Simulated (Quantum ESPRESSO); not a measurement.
# TlCl: valence-band photoemission, part 20 of 20

Aim: the valence spectrum of TlCl from He I to hard X-rays, and which orbitals make each feature.

Quantum ESPRESSO 7.5; DFT, PBE, plane waves, ultrasoft GBRV pseudopotentials, scalar-relativistic (the session's first sound run).

So far. Step 14 (A coarser DOS mesh: self-consistent run): The run ends at a pressure of 0.49 GPa. Step 20 (Other settings: self-consistent run: ecutrho = 240.0): Against step 2 (now other density grid), the free energy moves by -0.4 meV an atom, the gap on the k-mesh stays at 2.08 eV and the pressure goes from 0.493 GPa to 0.515 GPa. The total energy is settled to 1 meV an atom between these two settings.

The database entry behind the starting cell differs from later determinations by our own check (0.1 to 0.3 % short, probably kX units), so it need not match the best structure at ambient conditions.

**21. Other settings: levels for the DOS: ecutrho = 240.0**

Level of this step: DFT, PBE, plane waves, ultrasoft GBRV pseudopotentials, scalar-relativistic; changed: ecutrho = 240.0 (Quantum ESPRESSO).

The levels for the density of states are solved on the fixed potential, without another SCF cycle.

nscf.in reads:

```
&control
  calculation = 'nscf'
  prefix = 'pes'
  outdir = './tmp'
  pseudo_dir = './pp'
  verbosity = 'high'
/
&system
  ibrav = 0
  nat = 2
  ntyp = 2
  ecutwfc = 40.0
  ecutrho = 240.0
  occupations = 'smearing'
  nbnd = 18
  smearing = 'fd'
  degauss = 0.00147
/
&electrons
  conv_thr = 1.2e-08
  mixing_beta = 0.5
  electron_maxstep = 120
  diago_full_acc = .true.
/
ATOMIC_SPECIES
Tl 204.3800 tl_pbe_v1.2.uspp.F.UPF
Cl 35.4500 cl_pbe_v1.4.uspp.F.UPF
CELL_PARAMETERS angstrom
 3.834000000 0.000000000 0.000000000
 0.000000000 3.834000000 0.000000000
 0.000000000 0.000000000 3.834000000
ATOMIC_POSITIONS crystal
Tl 0.000000000 0.000000000 0.000000000
Cl 0.500000000 0.500000000 0.500000000
K_POINTS automatic
12 12 12 0 0 0
```

On the command line:

```console
> OMP_NUM_THREADS=1 mpirun -n 4 pw.x -nk 4 -in nscf.in > nscf.out
```

Output:

```text
[banner, memory and clock lines left out]
Program PWSCF v.7.5 starts

          URL

     Atomic positions and unit cell read from directory:
     ./tmp/pes.save/

     Message from routine setup:
     using ibrav=0 with symmetry is DISCOURAGED, use correct ibrav instead

     G-vector sticks info

     bravais-lattice index     =            0
     lattice parameter (alat)  =       7.2452  a.u.
     unit-cell volume          =     380.3233 (a.u.)^3
     number of atoms/cell      =            2
     number of atomic types    =            2
     number of electrons       =        20.00
     number of Kohn-Sham states=           18
     kinetic-energy cutoff     =      40.0000  Ry
     charge density cutoff     =     240.0000  Ry
     Exchange-correlation=  SLA  PW   PBX  PBC
                           (   1   4   3   4   0   0   0)

     celldm(1)=   7.245210  celldm(2)=   0.000000  celldm(3)=   0.000000
     celldm(4)=   0.000000  celldm(5)=   0.000000  celldm(6)=   0.000000

     crystal axes: (cart. coord. in units of alat)
               a(1) = (   1.000000   0.000000   0.000000 )
               a(2) = (   0.000000   1.000000   0.000000 )
               a(3) = (   0.000000   0.000000   1.000000 )

     reciprocal axes: (cart. coord. in units 2 pi/alat)
               b(1) = (  1.000000  0.000000  0.000000 )
               b(2) = (  0.000000  1.000000  0.000000 )
               b(3) = (  0.000000  0.000000  1.000000 )

     PseudoPot. # 1 for Tl read from file:
     ./pp/tl_pbe_v1.2.uspp.F.UPF
     Pseudo is Ultrasoft + core correction, Zval = 13.0
     Generated by new atomic code, or converted to UPF format
     Using radial grid of  899 points,  6 beta functions with:
                l(1) =   0
                l(2) =   0
                l(3) =   1
                l(4) =   1
                l(5) =   2
                l(6) =   2
     Q(r) pseudized with  6 coefficients,  rinner =    1.100   1.100   1.100
                                                       1.100   1.100

     PseudoPot. # 2 for Cl read from file:
     ./pp/cl_pbe_v1.4.uspp.F.UPF
     Pseudo is Ultrasoft + core correction, Zval =  7.0
     Generated by new atomic code, or converted to UPF format
     Using radial grid of  909 points,  6 beta functions with:
                l(1) =   0
                l(2) =   0
                l(3) =   1
                l(4) =   1
                l(5) =   2
                l(6) =   2
     Q(r) pseudized with  8 coefficients,  rinner =    1.300   1.300   1.300
                                                       1.300   1.300

     atomic species   valence    mass     pseudopotential
     Tl               13.00   204.38000     Tl( 1.00)
     Cl                7.00    35.45000     Cl( 1.00)

     48 Sym. Ops., with inversion, found

                                    s                        frac. trans.

      isym =  1     identity

 cryst.   s( 1) = (     1          0          0      )
                  (     0          1          0      )
                  (     0          0          1      )

 cart.    s( 1) = (  1.0000000  0.0000000  0.0000000 )
                  (  0.0000000  1.0000000  0.0000000 )
                  (  0.0000000  0.0000000  1.0000000 )

      isym =  2     180 deg rotation - cart. axis [0,0,1]

 cryst.   s( 2) = (    -1          0          0      )
                  (     0         -1          0      )
                  (     0          0          1      )

 cart.    s( 2) = ( -1.0000000  0.0000000  0.0000000 )
                  (  0.0000000 -1.0000000  0.0000000 )
                  (  0.0000000  0.0000000  1.0000000 )

      isym =  3     180 deg rotation - cart. axis [0,1,0]

 cryst.   s( 3) = (    -1          0          0      )
                  (     0          1          0      )
                  (     0          0         -1      )

 cart.    s( 3) = ( -1.0000000  0.0000000  0.0000000 )
                  (  0.0000000  1.0000000  0.0000000 )
                  (  0.0000000  0.0000000 -1.0000000 )

      isym =  4     180 deg rotation - cart. axis [1,0,0]

 cryst.   s( 4) = (     1          0          0      )
                  (     0         -1          0      )
                  (     0          0         -1      )

 cart.    s( 4) = (  1.0000000  0.0000000  0.0000000 )
                  (  0.0000000 -1.0000000  0.0000000 )
                  (  0.0000000  0.0000000 -1.0000000 )

      isym =  5     180 deg rotation - cart. axis [1,1,0]

 cryst.   s( 5) = (     0          1          0      )
[...]
cart.    s( 5) = (  0.0000000  1.0000000  0.0000000 )
[...]
isym =  6     180 deg rotation - cart. axis [1,-1,0]

 cryst.   s( 6) = (     0         -1          0      )
[...]
cart.    s( 6) = (  0.0000000 -1.0000000  0.0000000 )
[...]
isym =  7      90 deg rotation - cart. axis [0,0,-1]

 cryst.   s( 7) = (     0         -1          0      )
[...]
cart.    s( 7) = (  0.0000000  1.0000000  0.0000000 )
[...]
isym =  8      90 deg rotation - cart. axis [0,0,1]

 cryst.   s( 8) = (     0          1          0      )
[...]
cart.    s( 8) = (  0.0000000 -1.0000000  0.0000000 )
[...]
isym =  9     180 deg rotation - cart. axis [1,0,1]

 cryst.   s( 9) = (     0          0          1      )
[...]
cart.    s( 9) = (  0.0000000  0.0000000  1.0000000 )
[...]
isym = 10     180 deg rotation - cart. axis [-1,0,1]

 cryst.   s(10) = (     0          0         -1      )
[...]
cart.    s(10) = (  0.0000000  0.0000000 -1.0000000 )
[...]
isym = 11      90 deg rotation - cart. axis [0,1,0]

 cryst.   s(11) = (     0          0         -1      )
[...]
cart.    s(11) = (  0.0000000  0.0000000  1.0000000 )
[...]
isym = 12      90 deg rotation - cart. axis [0,-1,0]

 cryst.   s(12) = (     0          0          1      )
[...]
cart.    s(12) = (  0.0000000  0.0000000 -1.0000000 )
[...]
isym = 13     180 deg rotation - cart. axis [0,1,1]

 cryst.   s(13) = (    -1          0          0      )
[...]
cart.    s(13) = ( -1.0000000  0.0000000  0.0000000 )
[...]
isym = 14     180 deg rotation - cart. axis [0,1,-1]

 cryst.   s(14) = (    -1          0          0      )
[...]
cart.    s(14) = ( -1.0000000  0.0000000  0.0000000 )
[...]
isym = 15      90 deg rotation - cart. axis [-1,0,0]

[...]
ethr =  6.00E-11,  avg # of iterations = 63.2

     End of band structure calculation

          k = 0.0000 0.0000 0.0000 (  1647 PWs)   bands (ev):

    -8.3989  -4.5563  -4.5563  -4.3112  -4.3112  -4.3112   0.8203   3.8550
     3.8550   3.8550  13.1976  13.1976  13.1985  13.1985  13.1985  17.9032
    19.3051  19.3051

     occupation numbers
     1.0000   1.0000   1.0000   1.0000   1.0000   1.0000   1.0000   1.0000
     1.0000   1.0000   0.0000   0.0000   0.0000   0.0000   0.0000   0.0000
     0.0000   0.0000

          k = 0.0000 0.0000 0.0833 (  1643 PWs)   bands (ev):

    -8.3830  -4.5549  -4.5445  -4.3167  -4.3167  -4.3107   0.7548   3.8820
     3.8820   3.9119  12.2057  13.1128  13.1128  13.2393  13.9878  18.3092
    19.2452  19.2452

     occupation numbers
     1.0000   1.0000   1.0000   1.0000   1.0000   1.0000   1.0000   1.0000
     1.0000   1.0000   0.0000   0.0000   0.0000   0.0000   0.0000   0.0000
     0.0000   0.0000

          k = 0.0000 0.0000 0.1667 (  1631 PWs)   bands (ev):

    -8.3391  -4.5522  -4.5120  -4.3315  -4.3315  -4.3092   0.5810   3.9571
     3.9571   4.0818  11.0267  12.8785  12.8785  13.3618  14.8103  19.1902
    19.2154  19.2154

     occupation numbers
     1.0000   1.0000   1.0000   1.0000   1.0000   1.0000   1.0000   1.0000
     1.0000   1.0000   0.0000   0.0000   0.0000   0.0000   0.0000   0.0000
     0.0000   0.0000

          k = 0.0000 0.0000 0.2500 (  1639 PWs)   bands (ev):

    -8.2774  -4.5490  -4.4693  -4.3519  -4.3519  -4.3076   0.3547   4.0630
     4.0630   4.3620   9.8217  12.5604  12.5604  13.5550  15.8273  18.5848
    19.2854  19.3831

     occupation numbers
     1.0000   1.0000   1.0000   1.0000   1.0000   1.0000   1.0000   1.0000
     1.0000   1.0000   0.0000   0.0000   0.0000   0.0000   0.0000   0.0000
     0.0000   0.0000

          k = 0.0000 0.0000 0.3333 (  1630 PWs)   bands (ev):

[...]
19.2752  19.7845

     occupation numbers
[...]
0.0000   0.0000

          k = 0.0000 0.0000 0.4167 (  1630 PWs)   bands (ev):

[...]
19.2675  20.3954

     occupation numbers
[...]
0.0000   0.0000

          k = 0.0000 0.0000-0.5000 (  1622 PWs)   bands (ev):

[...]
19.2909  20.3996

     occupation numbers
[...]
0.0000   0.0000

          k = 0.0000 0.0833 0.0833 (  1637 PWs)   bands (ev):

[...]
occupation numbers
[...]
k = 0.0000 0.0833 0.1667 (  1626 PWs)   bands (ev):

[...]
occupation numbers
[...]
k = 0.0000 0.0833 0.2500 (  1627 PWs)   bands (ev):

[...]
occupation numbers
[...]
k = 0.0000 0.0833 0.3333 (  1632 PWs)   bands (ev):

[...]
occupation numbers
[...]
k = 0.0000 0.0833 0.4167 (  1630 PWs)   bands (ev):

[...]
occupation numbers
[...]
k = 0.0000 0.0833-0.5000 (  1626 PWs)   bands (ev):

[...]
occupation numbers
[...]
k = 0.0000 0.1667 0.1667 (  1638 PWs)   bands (ev):

[...]
occupation numbers
[...]
k = 0.0000 0.1667 0.2500 (  1621 PWs)   bands (ev):

[...]
occupation numbers
[...]
k = 0.0000 0.1667 0.3333 (  1627 PWs)   bands (ev):

[...]
occupation numbers
[...]
k = 0.0000 0.1667 0.4167 (  1621 PWs)   bands (ev):

[...]
k = 0.0000 0.1667-0.5000 (  1622 PWs)   bands (ev):

[...]
k = 0.0000 0.2500 0.2500 (  1628 PWs)   bands (ev):

[...]
k = 0.0000 0.2500-0.5000 (  1624 PWs)   bands (ev):

[...]
k = 0.0000 0.3333-0.5000 (  1622 PWs)   bands (ev):

[...]
k = 0.0000 0.4167-0.5000 (  1624 PWs)   bands (ev):

[...]
k = 0.0000-0.5000-0.5000 (  1628 PWs)   bands (ev):

[...]
k = 0.0833 0.0833-0.5000 (  1626 PWs)   bands (ev):

[...]
k = 0.0833 0.1667-0.5000 (  1624 PWs)   bands (ev):

[...]
k = 0.0833 0.2500-0.5000 (  1622 PWs)   bands (ev):

[...]
k = 0.0833 0.3333-0.5000 (  1620 PWs)   bands (ev):

[...]
k = 0.0833 0.4167-0.5000 (  1632 PWs)   bands (ev):

[...]
k = 0.0833-0.5000-0.5000 (  1640 PWs)   bands (ev):

[...]
k = 0.1667 0.1667-0.5000 (  1622 PWs)   bands (ev):

[...]
k = 0.1667 0.2500-0.5000 (  1626 PWs)   bands (ev):

[...]
k = 0.1667 0.3333-0.5000 (  1626 PWs)   bands (ev):

[...]
k = 0.1667 0.4167-0.5000 (  1630 PWs)   bands (ev):

[...]
k = 0.1667-0.5000-0.5000 (  1616 PWs)   bands (ev):

[...]
k = 0.2500 0.2500 0.4167 (  1623 PWs)   bands (ev):

[...]
k = 0.2500 0.2500-0.5000 (  1622 PWs)   bands (ev):

[...]
k = 0.2500 0.3333 0.3333 (  1627 PWs)   bands (ev):

[...]
k = 0.2500 0.3333 0.4167 (  1634 PWs)   bands (ev):

[...]
k = 0.2500 0.3333-0.5000 (  1626 PWs)   bands (ev):

[...]
k = 0.2500 0.4167 0.4167 (  1623 PWs)   bands (ev):

[...]
k = 0.2500 0.4167-0.5000 (  1628 PWs)   bands (ev):

[...]
k = 0.2500-0.5000-0.5000 (  1624 PWs)   bands (ev):

[...]
k = 0.3333 0.3333 0.3333 (  1628 PWs)   bands (ev):

[...]
k = 0.3333 0.3333 0.4167 (  1618 PWs)   bands (ev):

[...]
k = 0.3333 0.3333-0.5000 (  1626 PWs)   bands (ev):

[...]
occupation numbers
[...]
k = 0.3333 0.4167 0.4167 (  1625 PWs)   bands (ev):

[...]
occupation numbers
[...]
k = 0.3333 0.4167-0.5000 (  1618 PWs)   bands (ev):

[...]
occupation numbers
[...]
k = 0.3333-0.5000-0.5000 (  1620 PWs)   bands (ev):

[...]
occupation numbers
[...]
k = 0.4167 0.4167 0.4167 (  1622 PWs)   bands (ev):

[...]
22.0202  22.0202

     occupation numbers
[...]
0.0000   0.0000

          k = 0.4167 0.4167-0.5000 (  1618 PWs)   bands (ev):

[...]
21.8445  22.2101

     occupation numbers
[...]
0.0000   0.0000

          k = 0.4167-0.5000-0.5000 (  1612 PWs)   bands (ev):

    -7.8610  -4.4844  -4.4844  -4.4812  -4.2558  -4.2413   3.0902   3.2849
     3.2849   3.4235   8.0749   8.0749   8.2241  17.7147  18.1343  18.1343
    21.8238  22.0020

     occupation numbers
     1.0000   1.0000   1.0000   1.0000   1.0000   1.0000   1.0000   1.0000
     1.0000   1.0000   0.0000   0.0000   0.0000   0.0000   0.0000   0.0000
     0.0000   0.0000

          k =-0.5000-0.5000-0.5000 (  1640 PWs)   bands (ev):

    -7.8473  -4.4932  -4.4932  -4.4932  -4.2413  -4.2413   3.2158   3.3682
     3.3682   3.3682   7.9204   7.9204   7.9204  18.2366  18.2366  18.2366
    21.8515  21.8515

     occupation numbers
     1.0000   1.0000   1.0000   1.0000   1.0000   1.0000   1.0000   1.0000
     1.0000   1.0000   0.0000   0.0000   0.0000   0.0000   0.0000   0.0000
     0.0000   0.0000

     the Fermi energy is     6.9056 ev
     (compare with:     7.0179 eV, computed in scf)

     XML data file, pseudopotentials, collected wavefunctions

                                        0.00s GPU  (    1406 calls)
```

Wall time 12 s (4 MPI ranks of Arm Neoverse V1, shared host); 47 s of CPU time.

This step gave:

| Quantity | Value |
| --- | --- |
| Fermi energy | 6.906 eV |

**22. Summary of results**

| Property | Result |
| --- | --- |
| least gap on the mesh and the path | 2.08 eV |
| strongest listed peak within 13 eV of the zero, at 1486.7 eV | 9.8 eV binding, mostly Tl 5d |
| strongest listed peak within 13 eV of the zero, at 21.2 eV | 1.3 eV binding, mostly Cl 3p |
| Tl 5d centre of the filled part | -9.75 eV (10.0 states an atom) |
| PBE | gap 2.08 eV, highest Al Kα peak within 13 eV at 9.8 eV (Tl 5d) |
| spin–orbit | gap 1.61 eV, highest Al Kα peak within 13 eV at 8.8 eV (Tl 5d) |
| PBEsol | gap 1.94 eV, highest Al Kα peak within 13 eV at 9.7 eV (Tl 5d) |
| coarse-dos | gap 2.08 eV on a coarse mesh, an upper bound, highest Al Kα peak within 13 eV at 9.8 eV (Tl 5d) |

TlCl is an insulator or semiconductor at the base level (gap 2.08 eV), and its valence spectrum changes with photon energy as the shells' cross sections do. At 1486.7 eV the valence spectrum has its highest listed peak within 13 eV at 9.8 eV (Tl 5d). The shell named is the one with most of the intensity, cross sections included, not always the one with most states there. With spin-orbit coupling on, the gap moves from 2.08 to 1.61 eV. With spin-orbit coupling on, the gap on the path moves from 2.08 to 1.61 eV. With PBEsol, the gap moves from 2.08 to 1.94 eV. With PBEsol, the gap on the path moves from 2.08 to 1.94 eV. At 21.2 eV the area is led by Cl 3p (95 %), at 9251.7 eV by Tl 5d (85 %), a shell that the model's window at 21.2 eV leaves out. These are Kohn–Sham levels; self-energy shifts and satellites are missing. Semilocal functionals underbind filled localised shells, so the Tl 5d peak should lie deeper in a measurement, and spin–orbit coupling splits d and f lines of heavy atoms. Each run has its own recipe for the spectra (widths, photon energies, in some runs the light), so peak heights and places can differ between runs for that reason too. Semilocal Kohn–Sham gaps are too small as a rule. Runs of this task that aren't shown: a run on the same cell and settings as one shown (Quantum ESPRESSO).

[Logs are printed without paths, hosts, clocks, repeated set-up lines and the standing remarks that a program may print on its own settings, such as how far it seeks lower states.]

[Hosts, paths, dates, database ids (printed as entryN), source tags and the programs' standing remarks are cut or masked in the printed files.]

[Maps of the electrostatic potential energy from the unnamed code leave out the sawtooth potential of an applied field or a dipole correction, so their vacuum need not be flat; work functions include it.]

[Peak lists hold at most the 14 tallest peaks of each spectrum; further lines can be left out.]
